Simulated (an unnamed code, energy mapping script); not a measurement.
# CrWN2: exchange couplings from total energies

Wanted: the magnetic order of CrWN2, its couplings and an estimate of its ordering temperature, by PBE+U (3.5 eV).

Method: PBE with U = 3.5 eV on Cr d, ortho-atomic projectors; plane waves, U on orthogonalised atomic orbitals unless named otherwise, collinear spin, no spin–orbit coupling, in the unnamed code.

## 1. Starting point

It takes space group R3m (No. 160, trigonal). The conventional cell has a = 2.857 Å, b = 2.857 Å, c = 15.989 Å, α = 90.00°, β = 90.00°, γ = 120.00°. Cr has 6 N at 2.11 Å nearest. Nearest to W lie 6 N at 2.13 to 2.14 Å. Nearest to N lie 3 Cr at 2.11 Å and 3 W at 2.14 Å. N has 3 Cr at 2.11 Å and 3 W at 2.13 Å nearest. Farther neighbours and most contacts between anions are not listed.

The cell comes from a database of computed structures, and need not be the one that the compound takes in experiment.

The U corrects the self-interaction that lets semilocal functionals spread d and f electrons too far. Its value here is typed, not computed.

## 2. A first run with parallel moments

One run in the crystal's own cell, under PBE with U = 3.15 eV on Cr d, ortho-atomic projectors, shows which elements keep a moment. Transition or f elements with 0.3 μB or more enter the spin model; moments induced on other atoms do not.

input.yaml reads:

```yaml
crystal:
  lattice:
    - [1.428456856, 0.82471995, 5.329546958]
    - [-1.428456856, 0.82471995, 5.329546958]
    - [0.0, -1.649439901, 5.329546958]
  atoms:
    - { symbol: Cr, position: [0.832094, 0.832094, 0.832094], spin: 3.0 }
    - { symbol: W, position: [0.998388, 0.998388, 0.998388] }
    - { symbol: "N", position: [0.416951, 0.416951, 0.416951] }
    - { symbol: "N", position: [0.247368, 0.247368, 0.247368] }
magnetization:
  spin_polarized: true
kpoints:
  mp_grid: { grid: [10, 10, 10] }
hamiltonian:
  xc: pbe
  hubbard:
    sites: [{ species: Cr, l: d, u_eff: 3.15 }]
    projectors: ortho-atomic
scf:
  occupations: { method: fermi_dirac, width: 0.05 }
output:
  eigenvalues: true
```

The run is started by

```bash
dft run input.yaml --threads 4 --pin off --max-ram 8192MiB --backend cpu --events-out ev --progress --plain --runs-dir out
```

Numbers of over 12 decimals in the logs are rounded to 6 here.

The log of the run:

```text
basis.fft_grid_basis auto: the FFT boxes are laid along the combinations [[1, 0, -1], [0, 1, -1], [0, 0, 1]] of the cell's own vectors, 2.857, 2.857 and 5.579 Å long. The dense box has 20×20×40 points. Along the cell's own vectors, as sized, it would have 40×40×40, 4.00 times as many. Of the 6 symmetry operations that the crystal satisfies within crystal.symmetry.tolerance (time reversal apart; of a slab, those that  [...]
Engine: dft, aarch64-unknown-linux-gnu
Pseudopotentials: kind: paw
Pseudopotential: Cr, paw, valence charge 14, recommended cutoff 420 eV (normal), Cr.paw
Pseudopotential: W, paw, valence charge 14, recommended cutoff 420 eV (normal), W.paw
Pseudopotential: N, paw, valence charge 5, recommended cutoff 420 eV (normal), N.paw
Functional definition: PBE
  parameter kappa = 0.804
  parameter beta = 0.066725
  exchange = pbe_x(kappa = kappa, mu = beta*pi^2/3)
  correlation = pbe_c(beta = beta)
Crystal: 4 atoms, lattice volume = 37.672 Å³
Basis set: ecut = 420 eV, 749 PW (Γ), FFT grids on a1−a3, a2−a3, a3
Bands: 25, of which v1, the nominal top of the filled ones, is band 19 counted from 1 (18 counted from 0)
Symmetry: 6 space group operations
Space group: R3m (ITA 160), of the structure as read, at distance tolerance 3.4e-5 Å
Magnetic group: BNS 160.65 (UNI 1295), of the structure as read, at distance tolerance 3.4e-5 Å
k-points: 116 of 1000 (time reversal used)
Non-local potential: Cr, projectors of the file, l = 0: 3, l = 1: 2, l = 2: 3, l = 3: 1
Non-local potential: W, projectors of the file, l = 0: 3, l = 1: 2, l = 2: 2, l = 3: 1
Non-local potential: N, projectors of the file, l = 0: 2, l = 1: 2, l = 2: 1
PAW form: soft (Blöchl's): semilocal exchange-correlation on the pseudo side does not see the compensation charge
PAW one-centre angular grid: Cr, 590 points (default); XC on 64 Gauss nodes
PAW one-centre angular grid: W, 590 points (default); XC on 64 Gauss nodes
PAW one-centre angular grid: N, 110 points (default); XC on 64 Gauss nodes
Initial density: superposition of atomic densities (chi_scale 0.1, normalization cell, long waves kept (reshape's long-wave potential 0.35 eV rms))
Starting moments: Σ|m| = 3 μB on 1 of 4 sites
Initial wavefunctions: pseudopotential atomic-orbital guess
Functional: x = pbe(κ = 0.804, μ = 0.219515), c = pbe(β = 0.066725)
SCF iter   1: F=—  HF=-14533.703320 eV  |F-HF|=—  |Δ(HF+E_count)|=         —  Δρ=1.36e-1 (↑1.36e-1 ↓8.60e-2)  dr2=4.45e1  dr2_m=5.57e-1  M=3.864 μB ∫|m|=3.951 μB  β_m=1.00  ethr=3.10e-3  ⟨swp⟩=5.8  Hψ=22875  notcnv=0
preconditioner: auto → Kerker (q_TF=auto, 2.732 Å⁻¹)  [metal: Δε(μ)=0.038 eV  Ē_g=10.371 eV  σ=0.050 eV  W_gap=0.19  n_scr=16 (ndim 8)  ℏωp=28.4 eV  f_vac=0.000  D(μ)=1.26/eV (n_scr^D=4)]
[...]
SCF iter  19: F=—  HF=-14529.587471 eV  |F-HF|=—  |Δ(HF+E_count)|=   4.57e-6  Δρ=4.78e-5 (↑2.07e-5 ↓4.78e-5)  dr2=1.45e-6  dr2_m=1.76e-7  M=3.645 μB ∫|m|=3.810 μB  β_m=0.90  ethr=8.31e-9  ⟨swp⟩=2.9  Hψ=10634  notcnv=0  defer=142
SCF iter  20: F=—  HF=-14529.587471 eV  |F-HF|=—  |Δ(HF+E_count)|=   1.58e-7  Δρ=1.66e-5 (↑1.66e-5 ↓9.78e-6)  dr2=2.85e-7  dr2_m=2.32e-8  M=3.645 μB ∫|m|=3.809 μB  β_m=0.93  ethr=3.81e-9  ⟨swp⟩=1.6  Hψ=7195  notcnv=0  defer=142
iter 21 met the thresholds in force, and the SCF goes on: an eigenvalue changes by 0.66 meV, over its tolerance of 0.50 meV (output.eigenvalues, Limitations)
SCF iter  21: F=-14529.587471 eV  HF=-14529.587471 eV  |F-HF|=5.11e-8  |Δ(HF+E_count)|=   6.94e-9  Δρ=8.13e-6 (↑6.99e-6 ↓8.13e-6)  dr2=6.56e-8  dr2_m=7.67e-9  M=3.645 μB ∫|m|=3.809 μB  β_m=0.87  ethr=2.63e-10  ⟨swp⟩=4.1  Hψ=17525  notcnv=0
SCF iter  22: F=-14529.587471 eV  HF=-14529.587471 eV  |F-HF|=3.59e-9  |Δ(HF+E_count)|=   5.54e-9  Δρ=2.52e-6 (↑2.52e-6 ↓1.88e-6)  dr2=5.45e-9  dr2_m=7.20e-10  M=3.645 μB ∫|m|=3.809 μB  ethr=1.73e-10  ⟨swp⟩=1.0  Hψ=14741  notcnv=0
SCF 1 converged in 22 iterations: F = -14529.587471 eV  dr2 = 5.45e-9
[...]
SCF converged after 22 iterations
an eigenvalue changed by more than its tolerance at an iteration that met the thresholds in force, so the SCF went on 1 time: the last check found none over its tolerance
Magnetization: 3.6445 μB (20.8223 up, 17.1777 down)
Absolute magnetization: 3.8092 μB (∫|ρ↑−ρ↓|, with the PAW one-centre terms)
Spin contamination: 0.0981 ħ² per cell (⟨S²⟩ above its minimum at these occupations)
Per-site moments (μB) at R_I (Å): [(2.893391, 0.868367), (0.119901, 0.878889), (-0.00381113, 0.868367), (-0.042080, 0.868904)]
Free energy (F): -14529.587471 eV
Harris-Foulkes:  -14529.587471 eV  (|F-HF|=3.59e-9)
Internal energy: -14529.575705 eV  (E = F + TS)
E sigma→0 (E₀):  -14529.581588 eV
Entropy (-TS):   -0.011766 eV (-2.941 meV/atom)
Fermi energy:    20.968347 eV
--- Per-component energies (eV) ---
  E_band       = -164.464552
  E_kinetic    = 1063.880999
  E_local      = -2106.153380  (includes V_loc(G=0)·N_el)
  E_nonlocal   = 176.065850
  E_hartree    = 843.458481
  E_xc         = -528.678863
  E_vxc        = -572.345185  (∫ρ·V_xc dr)
  E_hubbard    = 1.735043  (on-site DFT+U / exact-exchange correction)
  E_vhub       = -4.034744  (the Hubbard potential's part of the band-sum identity)
  E_paw        = -10016.709582  (= ΣΔE_a)
  E_vpaw       = -408.797650  (= ΣTr[D̂ρ^β])
  E_aug_tail   = 0.000455  (compensation charges beyond the density's cutoff)
  E_ewald      = -3963.174708
  E_smearing   = -0.011766  (= −TS)
  E_closure    = 0.000000  (closes the sum)
  Σ components = -14529.587471   (vs F -14529.587471, Δ=0.00e0)
--- Band table (eV; the first three rows and the last of 232) ---
  k-point 0 ↑: bands = [... 15 lower, 15.5156, 17.3252, 17.3252, 17.4761, 20.1404, 20.1404, 20.3353, 21.9695, ... 2 higher]
  k-point 1 ↑: bands = [... 15 lower, 15.6410, 16.8371, 17.3359, 17.3959, 19.8900, 20.2083, 20.7082, 21.8953, ... 2 higher]
  k-point 2 ↑: bands = [... 15 lower, 15.7958, 16.2744, 17.1378, 17.6775, 19.6783, 19.6871, 21.2676, 22.2415, ... 2 higher]
  k-point 115 ↓: bands = [... 15 lower, 16.8692, 19.5708, 20.3519, 20.3519, 22.3530, 22.3530, 22.8034, 24.2207, ... 2 higher]
Occupation matrices written to <dir>
```

The job ended after 14 s (4 threads of Arm Neoverse V1, shared host; peak memory 0.54 GiB; 52 s of CPU time).

Reading the cycles: dr2 is the Hartree energy of the density residual (eV), the measure of convergence; HF is the Harris–Foulkes estimate of the energy, which meets the free energy F at convergence.

Spin moment in the sphere by atom:

| atom | spin moment in the sphere (μB) |
| --- | --- |
| Cr1 | 2.89 |
| W2 | 0.12 |
| N3 | 0.00 |
| N4 | -0.04 |

The run ends ferromagnetic; Cr carries the moments.

## 3. A run to fix the orbital filling

A corrected shell can settle in several orbital fillings. One parallel run, with an occupation width a fifth wider than the orders use, therefore is to supply the occupation matrices. All orders start from them.

input.yaml, the sections that differ from step 2:

```yaml
kpoints:
  mp_grid: { grid: [15, 15, 15] }
hamiltonian:
  xc: pbe
  hubbard:
    sites: [{ species: Cr, l: d, u_eff: 3.5 }]
    projectors: ortho-atomic
scf:
  occupations: { method: fermi_dirac, width: 0.06 }
# crystal, magnetization, output: as in step 2
```

The log of the run:

```text
[...]
Crystal: 4 atoms, lattice volume = 37.672 Å³
Basis set: ecut = 420 eV, 749 PW (Γ), FFT grids on a1−a3, a2−a3, a3
Bands: 25, of which v1, the nominal top of the filled ones, is band 19 counted from 1 (18 counted from 0)
Symmetry: 6 space group operations
[...]
k-points: 344 of 3375 (time reversal used)
[...]
Starting moments: Σ|m| = 3 μB on 1 of 4 sites
[...]
SCF iter   1: F=—  HF=-14533.483931 eV  |F-HF|=—  |Δ(HF+E_count)|=         —  Δρ=1.39e-1 (↑1.39e-1 ↓8.46e-2)  dr2=4.44e1  dr2_m=6.74e-1  M=3.940 μB ∫|m|=4.039 μB  β_m=1.00  ethr=3.10e-3  ⟨swp⟩=5.7  Hψ=67552  notcnv=0
[...]
SCF iter  22: F=-14529.400289 eV  HF=-14529.400289 eV  |F-HF|=9.64e-10  |Δ(HF+E_count)|=   1.73e-9  Δρ=1.24e-6 (↑1.24e-6 ↓8.26e-7)  dr2=1.49e-9  dr2_m=2.52e-10  M=3.703 μB ∫|m|=3.882 μB  ethr=7.02e-11  ⟨swp⟩=1.0  Hψ=44453  notcnv=0
SCF 1 converged in 22 iterations: F = -14529.400289 eV  dr2 = 1.49e-9
[...]
SCF converged after 22 iterations
[...]
Magnetization: 3.7030 μB (20.8515 up, 17.1485 down)
Absolute magnetization: 3.8823 μB (∫|ρ↑−ρ↓|, with the PAW one-centre terms)
[...]
Per-site moments (μB) at R_I (Å): [(2.937280, 0.868367), (0.125107, 0.878889), (-0.00893669, 0.868367), (-0.046561, 0.868904)]
Free energy (F): -14529.400289 eV
[...]
Internal energy: -14529.384716 eV  (E = F + TS)
E sigma→0 (E₀):  -14529.392502 eV
Entropy (-TS):   -0.015573 eV (-3.893 meV/atom)
Fermi energy:    20.972603 eV
[...]
--- Band table (eV; the first three rows and the last of 688) ---
  k-point 0 ↑: bands = [... 15 lower, 15.5194, 17.1913, 17.1913, 17.4885, 20.1035, 20.1035, 20.3027, 21.9725, ... 2 higher]
  k-point 1 ↑: bands = [... 15 lower, 15.5750, 17.0522, 17.2212, 17.3100, 19.9746, 20.2395, 20.4338, 21.8999, ... 2 higher]
  k-point 2 ↑: bands = [... 15 lower, 15.6929, 16.5433, 17.1746, 17.3355, 19.7353, 20.0376, 20.9111, 21.9571, ... 2 higher]
  k-point 343 ↓: bands = [... 15 lower, 16.7805, 19.1108, 20.4954, 20.8835, 22.4129, 22.5981, 23.0681, 24.2122, ... 2 higher]
Occupation matrices written to <dir>
```

The job ended after 40 s (4 threads; peak memory 0.94 GiB).

Numbers from this step:

| Property | Result |
| --- | --- |
| final state | ferromagnetic |
| electrons in the corrected shells | 4.759 e |
| largest moment | 2.937 μB |

## 4. Parallel start in cell A (8 atoms)

Each cell gets its own parallel run on the same mesh, so that most of the mesh error cancels in the differences.

input.yaml reads:

```yaml
crystal:
  lattice:
    - [-1.428456856, 2.474159851, 0.0]
    - [-4.285370568, -2.474159851, 0.0]
    - [1.428456856, 0.82471995, 5.329546958]
  atoms:
    - { symbol: Cr, position: [0.5, 0.332094, 0.496282], spin: 3.0 }
    - { symbol: Cr, position: [0.0, 0.832094, 0.496282], spin: 3.0 }
    - { symbol: W, position: [0.5, 0.498388, 0.995164] }
    - { symbol: W, position: [0.0, 0.998388, 0.995164] }
    - { symbol: "N", position: [0.5, 0.916951, 0.250853] }
    - { symbol: "N", position: [0.0, 0.416951, 0.250853] }
    - { symbol: "N", position: [0.5, 0.747368, 0.742104] }
    - { symbol: "N", position: [0.0, 0.247368, 0.742104] }
magnetization:
  spin_polarized: true
kpoints:
  mp_grid: { grid: [13, 8, 7] }
hamiltonian:
  xc: pbe
  hubbard:
    sites:
      - { species: Cr, l: d, u_eff: 3.5 }
      - { site: 0, l: d, u_eff: 3.5, starting_ns: [{ spin: up, occupation_matrix: cr1_major }, { spin: down, occupation_matrix: cr1_minor }] }
      - { site: 1, l: d, u_eff: 3.5, starting_ns: [{ spin: up, occupation_matrix: cr1_major }, { spin: down, occupation_matrix: cr1_minor }] }
    projectors: ortho-atomic
    occupation_matrices:
      cr1_major:
        matrix:
          - [0.972, 0.0, 0.0, 0.0, 0.0]
          - [0.0, 0.707, 0.0, 0.0, -0.179]
          - [0.0, 0.0, 0.707, -0.179, 0.0]
          - [0.0, 0.0, -0.179, 0.872, 0.0]
          - [0.0, -0.179, 0.0, 0.0, 0.872]
      cr1_minor:
        matrix:
          - [0.117, 0.0, 0.0, 0.0, 0.0]
          - [0.0, 0.146, 0.0, 0.0, 0.056]
          - [0.0, 0.0, 0.146, 0.056, 0.0]
          - [0.0, 0.0, 0.056, 0.11, 0.0]
          - [0.0, 0.056, 0.0, 0.0, 0.11]
scf:
  occupations: { method: fermi_dirac, width: 0.05 }
output:
  eigenvalues: true
  write_density: true
  write_potential: true
  elf: true
  volumetric_format: npy
```

The log of the run:

```text
[...]
Crystal: 8 atoms, lattice volume = 75.343 Å³
Basis set: ecut = 420 eV, 1487 PW (Γ)
Bands: 50, of which v1, the nominal top of the filled ones, is band 38 counted from 1 (37 counted from 0)
Symmetry: 4 space group operations
[...]
k-points: 203 of 728 (time reversal used)
[...]
Starting moments: Σ|m| = 6 μB on 2 of 8 sites
[...]
SCF iter   1: F=—  HF=-29066.704013 eV  |F-HF|=—  |Δ(HF+E_count)|=         —  Δρ=1.26e-1 (↑1.26e-1 ↓8.11e-2)  dr2=7.28e1  dr2_m=1.16e0  M=7.827 μB ∫|m|=7.956 μB  β_m=1.00  ethr=3.10e-3  ⟨swp⟩=6.1  Hψ=73381  notcnv=0  defer=21
[...]
SCF iter   9: F=—  HF=-29058.790699 eV  |F-HF|=—  |Δ(HF+E_count)|=   3.96e-3  Δρ=6.19e-4 (↑5.91e-4 ↓6.19e-4)  dr2=8.95e-5  dr2_m=2.29e-4  M=7.449 μB ∫|m|=7.797 μB  β_m=0.30  ethr=1.64e-6  ⟨swp⟩=2.4  Hψ=30642  notcnv=0  defer=1573
[...]
spin-set hold released at iteration 9 (site moments contracting): the magnetisation degrees of freedom join the quasi-Newton model from the next iteration; the mixer history was flushed
SCF iter  10: F=—  HF=-29058.792608 eV  |F-HF|=—  |Δ(HF+E_count)|=   1.91e-3  Δρ=6.09e-4 (↑6.09e-4 ↓5.13e-4)  dr2=3.60e-5  dr2_m=2.06e-4  M=7.441 μB ∫|m|=7.792 μB  β_m=0.65  ethr=1.18e-7  ⟨swp⟩=2.1  Hψ=31547  notcnv=0  defer=1570
[...]
SCF iter  17: F=-29058.795008 eV  HF=-29058.795008 eV  |F-HF|=2.84e-9  |Δ(HF+E_count)|=   4.44e-9  Δρ=2.58e-6 (↑2.58e-6 ↓7.42e-7)  dr2=5.84e-9  dr2_m=1.12e-9  M=7.410 μB ∫|m|=7.765 μB  ethr=4.74e-11  ⟨swp⟩=1.3  Hψ=57106  notcnv=0
SCF 1 converged in 17 iterations: F = -29058.795008 eV  dr2 = 5.84e-9
[...]
SCF converged after 17 iterations
[...]
Magnetization: 7.4099 μB (41.7050 up, 34.2950 down)
Absolute magnetization: 7.7657 μB (∫|ρ↑−ρ↓|, with the PAW one-centre terms)
[...]
Per-site moments (μB) at R_I (Å): [(2.937527, 0.868367), (2.937527, 0.868367), (0.125750, 0.878889), (0.125750, 0.878889), (-0.00874752, 0.868367), (-0.00874752, 0.868367), (-0.046027, 0.868904), (-0.046027, 0.868904)]
Free energy (F): -29058.795008 eV
[...]
Internal energy: -29058.772607 eV  (E = F + TS)
E sigma→0 (E₀):  -29058.783807 eV
Entropy (-TS):   -0.022401 eV (-2.800 meV/atom)
Fermi energy:    20.970479 eV
[...]
--- Specified on-site occupations, and those of the state reported ---
  electrons in the specified blocks: 9.5180 specified, 9.5176 found
  site 0 (l=d) ↑: largest change of an orbital's occupation 0.0009; electrons 4.1300 specified, 4.1313 found; spectral distance 0.0014
[...]
site 0 (l=d) ↓: largest change of an orbital's occupation 0.0007; electrons 0.6290 specified, 0.6275 found; spectral distance 0.0009
[...]
--- Band table (eV; the first three rows and the last of 406) ---
  k-point 0 ↑: bands = [... 34 lower, 17.1915, 17.4882, 18.3871, 18.6554, 19.0800, 20.1014, 20.1044, 20.1624, ... 8 higher]
  k-point 1 ↑: bands = [... 34 lower, 17.1596, 17.5418, 18.4180, 18.4489, 19.1754, 19.8527, 19.8555, 20.2529, ... 8 higher]
  k-point 2 ↑: bands = [... 34 lower, 17.1053, 17.6703, 18.1266, 18.4515, 19.2289, 19.3250, 19.3278, 20.0939, ... 8 higher]
  k-point 202 ↓: bands = [... 34 lower, 22.0509, 22.1034, 23.0169, 23.0787, 23.3182, 23.3380, 23.9230, 23.9286, ... 8 higher]
Occupation matrices written to <dir>
```

Run time: 84 s. Hardware: 4 threads; peak memory 1.4 GiB; 5.4 min of CPU time.

Spin moment in the sphere by atom:

| atom | spin moment in the sphere (μB) |
| --- | --- |
| Cr1 | 2.94 |
| Cr2 | 2.94 |
| W3 | 0.13 |
| W4 | 0.13 |
| N5 | -0.01 |
| N6 | -0.01 |
| N7 | -0.05 |
| N8 | -0.05 |

The run ends ferromagnetic.

Spin density in the bc plane at fractional x = 0.000, with atoms of Cr and W and N within 0.2 Å of it.

Ten even steps from '0' (-0.1 e/Å³) to '9' (4.2 e/Å³), each cell a mean:
```
00000000000000
00000000000000
00000000000000
00000000000000
00000000000000
00000000000121
00000000002672
00000000014983
00000000002431
00000000001100
00000000000000
00000000000000
00000000000000
00000000000000
00000000000000
```
Columns run along b (4.9 Å), rows up along c (5.6 Å). Atoms in or near the plane, at fractional coordinates: Cr at (0.83, 0.50), W at (0.00, 0.00), N at (0.42, 0.25), N at (0.25, 0.74).

ELF in the bc plane at fractional x = 0.000, with atoms of Cr and W and N within 0.2 Å of it. It is the smooth field of the valence electrons, not physical close to the nuclei.

Ten even steps from '_' (0.05) to '@' (0.92), each cell a mean:
```
--**--..::::::--++**----##==
**--==**##**==::::::....++##
::==##****%%++..________::--
--####..--##++..______......
::####++####--________......
..**%%%%##==..______..==**--
..::++++--..______..**@@@@**
........__..::::..::##@@@@##
________::++####--..**%%##--
______::**%%%%%%**..::--::__
..__..++%%==--####..________
....::**%%----##**..________
++++::++%%####**--......__::
**##==::==++==----==--::--**
__**++........--++**++--**==
```
Columns run along b (4.9 Å), rows up along c (5.6 Å). Atoms in or near the plane, at fractional coordinates: Cr at (0.83, 0.50), W at (0.00, 0.00), N at (0.42, 0.25), N at (0.25, 0.74).

(Continued in part 2 of 3.)

[Logs and program files are shortened in this print: banners, set-up blocks, solver, clock and traceback lines can be left out without a mark of their own.]

[Logs are printed without paths, hosts, clocks, repeated set-up lines and the standing remarks that a program may print on its own settings, such as how far it seeks lower states.]

[Hosts, paths, dates, database ids (printed as entryN), source tags and the programs' standing remarks are cut or masked in the printed files.]

[Where a cell is said to come from a database of computed structures, the database is the Materials Project.]
